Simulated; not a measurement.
# Tuning the hybrid under G0W0: GeS (Pnma), part 2 of 2

Aim: G0W0 for GeS (Pnma) as the exact-exchange fraction of the start is raised.

G0W0 on a series of starts, plane waves, PAW. Known limits of the many-body steps: not at the basis limit; no spin-orbit coupling; coarse k mesh.

So far. Step 5 (Start PBE with 30 % screened exact exchange): Against the run with 2×4×4 mesh, 685 empty bands, screening to 150 eV, PAW set soft_1 files on PBE with 15 % screened exact exchange, the gap moves by +0.16 eV, while the start moved by +0.37 eV.

## (6) Start PBE with 50 % screened exact exchange

This step: G0W0 on PBE, screened, (fraction 0.5, omega 0.2078 1/A), plane waves, PAW; PAW set soft_1.

The input, input.yaml:

```yaml
crystal:
  lattice:
    - [10.481, 0.0, 0.0]
    - [0.0, 3.646, 0.0]
    - [0.0, 0.0, 4.299]
  atoms:
    - { symbol: Ge, position: [0.1221, 0.25, 0.1277] }
    - { symbol: Ge, position: [0.3779, 0.75, 0.6277] }
    - { symbol: Ge, position: [0.6221, 0.25, 0.3723] }
    - { symbol: Ge, position: [0.8779, 0.75, 0.8723] }
    - { symbol: S, position: [0.8495, 0.25, 0.5023] }
    - { symbol: S, position: [0.6505, 0.75, 0.0023] }
    - { symbol: S, position: [0.3495, 0.25, 0.9977] }
    - { symbol: S, position: [0.1505, 0.75, 0.4977] }
kpoints:
  mp_grid: { grid: [2, 4, 4] }
hamiltonian:
  xc:
    exchange: pbe
    correlation: pbe
    exx: { coeff: 0.5, omega: 0.2078 }
  pseudopotentials: { kind: paw, paw: { folder: soft_1 } }
scf:
  occupations: { method: fixed }
gw:
  n_empty_bands: 685
  ecut_chi: 150.0
  qp_bands: [v2, c2]
  qp_kpoints: band_edges
  screening: { model: contour_deformation }
```

Launch:

```bash
> dft run input.yaml --threads 3 --pin off --max-ram 92160MiB --backend cuda --events-out ev --progress --plain --runs-dir out --devices 1 --max-vram 13GiB
```

Numbers of over 12 decimals in the logs are rounded to 6 here.

The program printed:

```text
GPUs: using 1 of 1 available (devices: 1).
[...]
GPU FFT provider: cuFFT
GPU libraries: cuBLAS 13.8.2, cuFFT 12.4.0, cuSOLVER 12.3.4
Crystal: 8 atoms, lattice volume = 164.281 Å³
Basis set: ecut = 420 eV, 3225 PW (Γ)
Bands: 48, of which v1, the nominal top of the filled ones, is band 40 counted from 1 (39 counted from 0)
Symmetry: 8 space group operations
[...]
k-points: 18 of 32
[...]
1    41      9.6633    -7.8778    -3.6767   -11.3229  0.8164     9.4321     9.4317  root
     1    42     10.1359    -8.5981    -3.8727   -12.1867  0.8153     9.8524     9.8517  root
[...]
15    39      5.1031   -15.8598     1.2104   -14.7493  0.7941     5.2029     5.2030  root
    15    40      5.1031   -15.8598     1.2104   -14.7493  0.7941     5.2029     5.2030  root
    15    41      9.9660    -8.3896    -3.7245   -11.8735  0.8136     9.7259     9.7254  root
    15    42      9.9660    -8.3896    -3.7245   -11.8735  0.8136     9.7259     9.7254  root
[key lines of the parts left out:]
Free energy (F): -20801.089644 eV
Fermi energy:    6.844991 eV
```

Wall time 2.9 min (1 × NVIDIA H100 80GB HBM3 (shared by 6 runs) with 3 threads of AMD EPYC 7R13 (Zen 3), shared host); peak memory 3.3 GiB.

This step gave:

| Quantity | Value |
| --- | --- |
| bands summed | 725 |
| RPA ε∞ on this mesh (eigenvalues) | 7.041, 7.416, 8.387 |
| plane waves in the screening matrix | 695 |
| G0W0 gap on the mesh | 2.098 eV |
| k of the valence top | 0, 0, 0 |
| k of the conduction bottom | 0, 0, 0 |
| starting gap on the mesh | 2.334 eV |
| least direct G0W0 gap on the computed points | 2.098 eV |

Against the run with 2×4×4 mesh, 685 empty bands, screening to 150 eV, PAW set soft_1 files on PBE with 30 % screened exact exchange, the gap moves by +0.21 eV, while the start moved by +0.50 eV.

## (7) Start PBE with 75 % screened exact exchange

This step: G0W0 on PBE, screened, (fraction 0.75, omega 0.2078 1/A), plane waves, PAW; PAW set soft_1.

input.yaml: that of step 6 with these lines changed.

```diff
@@ -20,3 +20,3 @@
     correlation: pbe
-    exx: { coeff: 0.5, omega: 0.2078 }
+    exx: { coeff: 0.75, omega: 0.2078 }
   pseudopotentials: { kind: paw, paw: { folder: soft_1 } }
```

The program printed:

```text
GPUs: using 1 of 1 available (devices: 1).
[...]
GPU FFT provider: cuFFT
GPU libraries: cuBLAS 13.8.2, cuFFT 12.4.0, cuSOLVER 12.3.4
Crystal: 8 atoms, lattice volume = 164.281 Å³
Basis set: ecut = 420 eV, 3225 PW (Γ)
Bands: 48, of which v1, the nominal top of the filled ones, is band 40 counted from 1 (39 counted from 0)
Symmetry: 8 space group operations
[...]
k-points: 18 of 32
[...]
1    41      9.9994    -7.6190    -3.5847   -10.8100  0.8340     9.6067     9.6057  root
     1    42     10.5381    -8.3530    -3.7878   -11.6391  0.8325    10.0381    10.0364  root
[...]
15    39      4.5830   -15.8541     1.1291   -15.2172  0.8146     5.0733     5.0752  root
    15    40      4.5830   -15.8541     1.1291   -15.2172  0.8146     5.0733     5.0752  root
    15    41     10.2926    -8.0585    -3.6384   -11.2971  0.8314     9.8938     9.8927  root
    15    42     10.2926    -8.0585    -3.6384   -11.2971  0.8314     9.8938     9.8927  root
[key lines of the parts left out:]
Free energy (F): -20807.313004 eV
Fermi energy:    6.553426 eV
```

The job ended after 2.8 min (1 × NVIDIA H100 80GB HBM3 (shared by 6 runs) with 3 threads; peak memory 3.4 GiB; 3.7 min of CPU time).

Numbers from this step:

```yaml
bands_summed: 725
rpa_eps_infinity_on_this_mesh_eigenvalues: 5.882, 6.225, 6.698
plane_waves_in_the_screening_matrix: 695
g0w0_gap_on_the_mesh: 2.360 eV
k_of_the_valence_top: 0, 0, 0
k_of_the_conduction_bottom: 0, 0, 0
starting_gap_on_the_mesh: 2.925 eV
least_direct_g0w0_gap_on_the_computed_points: 2.360 eV
```

Against the run with 2×4×4 mesh, 685 empty bands, screening to 150 eV, PAW set soft_1 files on PBE with 50 % screened exact exchange, the gap moves by +0.26 eV, while the start moved by +0.59 eV.

## (8) The series

All with 2×4×4 mesh, 685 empty bands, screening to 150 eV, PAW set soft_1 files. The hybrids mix exact exchange into PBE, at short range alone; the row at zero is PBE. Times are wall times on 1 × NVIDIA H100 80GB HBM3 (shared by 6 runs) with 3 threads of AMD EPYC 7R13 (Zen 3), shared host, good to a factor of about two.

```
exact-exchange fraction  starting gap (eV)  G0W0 gap (eV)  shift (eV)  mean RPA ε∞     time
                      0               1.13           1.58       +0.45        12.89     76 s
                    0.1               1.35           1.68       +0.33        11.37  2.7 min
                   0.15               1.47           1.73       +0.27        10.73  3.5 min
                    0.3               1.83           1.89       +0.06         9.15  3.2 min
                    0.5               2.33           2.10       −0.24         7.61  2.9 min
                   0.75               2.92           2.36       −0.57         6.27  2.8 min
```

How the two edges are built up, in eV (the quasiparticle level is the starting level plus Σx plus Σc less Vxc):

```
                                  run               edge  start      Σx     Σc     Vxc     Z    QP
                                  PBE        valence top   7.55  -17.00   1.08  -15.47  0.75  7.10
                                  PBE  conduction bottom   8.68   -8.51  -3.66  -12.17  0.77  8.68
PBE with 75 % screened exact exchange        valence top   6.41  -16.98   0.93  -16.42  0.82  6.78
PBE with 75 % screened exact exchange  conduction bottom   9.48   -7.69  -3.48  -10.83  0.84  9.14
```

For a hybrid start, Vxc holds its share of exact exchange. Where G0W0 reorders the edges (PBE with 75 % screened exact exchange), the two states listed lie further apart at the start than the starting gap.

## (9) What came out

| Item | Value |
| --- | --- |
| PBE | start 1.13 eV, G0W0 1.58 eV |
| PBE with 10 % screened exact exchange | start 1.35 eV, G0W0 1.68 eV |
| PBE with 15 % screened exact exchange | start 1.47 eV, G0W0 1.73 eV |
| PBE with 30 % screened exact exchange | start 1.83 eV, G0W0 1.89 eV |
| PBE with 50 % screened exact exchange | start 2.33 eV, G0W0 2.10 eV |
| PBE with 75 % screened exact exchange | start 2.92 eV, G0W0 2.36 eV |
| known limits | not at the basis limit; no spin-orbit coupling; coarse k mesh |

What this shows: From 0 to 0.75 the starting gap changes by +1.80 eV and the G0W0 gap by +0.78 eV, while the mean ε∞ goes from 12.89 to 6.27. Against experiment, by G0W0@PBE: the direct gap of 1.58 eV lies −0.20 eV from the measured 1.78 eV (exciton, 5 K, 2021); the direct gap of 1.58 eV lies −0.20 eV from the measured 1.778 eV (exciton, 0 K, encapsulated, 2023). An exciton line or allowed optical edge lies below the quasiparticle gap by the binding energy; a forbidden edge can push the onset above it. The fundamental gap at the top of the series is 2.36 eV. These are gaps on a coarse mesh. The calculation has static nuclei and no excitons; a measured gap holds zero-point and thermal motion, which mostly lowers it. Bands and cutoff are finite, so the gap is not at the basis limit. The miss can reach some tenths of an eV and take either sign; the mesh is an error of its own. The 2×4×4 mesh is coarse for this cell (its supercell is 15 Å along the shortest edge). The RPA ε∞ on it, from the PBE start, is 11.05, 11.58 and 16.03; such meshes misread the long-range screening, most where the gap is narrow. The many-body steps are scalar-relativistic: spin-orbit coupling is not in them.

[Paths, hosts, dates, memory and timing lines, banners, echoed tables and standing remarks are left out of the program output.]

[Logs are printed without paths, hosts, clocks, repeated set-up lines and the standing remarks that a program may print on its own settings, such as how far it seeks lower states.]

[Runs of the session that timed out or met a known fault of the program may be left out.]

[Cells called generated may have been cut or substituted from an entry of the Crystallography Open Database or the Materials Project.]

[Hosts, paths, dates, database ids (printed as entryN), source tags and the programs' standing remarks are cut or masked in the printed files.]
